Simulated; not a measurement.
**What do other settings change for glassy B2O3 (215 atoms)?**

Density of this cell: 1.80 g/cm³. The cell holds 215 atoms: 86 B and 129 O. Its edges and angles: a = 14.030 Å, b = 14.030 Å, c = 14.030 Å, α = 90.0°, β = 90.0°, γ = 90.0°. 215 atoms (86 B, 129 O) placed at random at 1.8 g/cm³, melted at 3000 K for 20 ps at fixed volume with the Buckingham and Coulomb pair potential of Guillot and Sator (Geochim. Cosmochim. Acta 71, 1249 (2007)) with the boron terms of Wang et al. (J. Non-Cryst. Solids 498, 294 (2018)). Quenched from 3000 K to 300 K at 20 K/ps and fixed volume, held 5 ps. The starting density is a measured one.

Geometry: as built.

Reference run: Kohn-Sham DFT, PBE, PAW (set soft_2), plane waves, cutoff 420 eV, Γ point, gaussian smearing of 0.05 eV.

| Quantity | Value |
| --- | --- |
| r.m.s. force component | 0.8914 eV/Å |
| pressure | -9.408 GPa |
| gap (highest filled to lowest empty level) | 4.53 eV |
| SCF cycles | 9 |
| time | 19 s on 8 threads of AMD EPYC 9R45, shared host |

Variants, in no order:
A. functional revPBE
B. cutoff 250 eV
C. dispersion D4
D. cutoff 350 eV
E. functional r2SCAN (500 eV)

Q: Order the variants from the smallest to the largest r.m.s. change of the forces.

D, C, A, E, B.

```tsv
variant	Δ force, r.m.s. (meV/Å)	share of r.m.s. force (%)
D. cutoff 350 eV	6.05	0.678
C. dispersion D4	10.1	1.13
A. functional revPBE	43.8	4.91
E. functional r2SCAN (500 eV)	74.5	8.36
B. cutoff 250 eV	171	19.2
```

[Logs are printed without paths, hosts, clocks, repeated set-up lines and the standing remarks that a program may print on its own settings, such as how far it seeks lower states.]

[Hosts, paths, dates, database ids (printed as entryN), source tags and the programs' standing remarks are cut or masked in the printed files.]
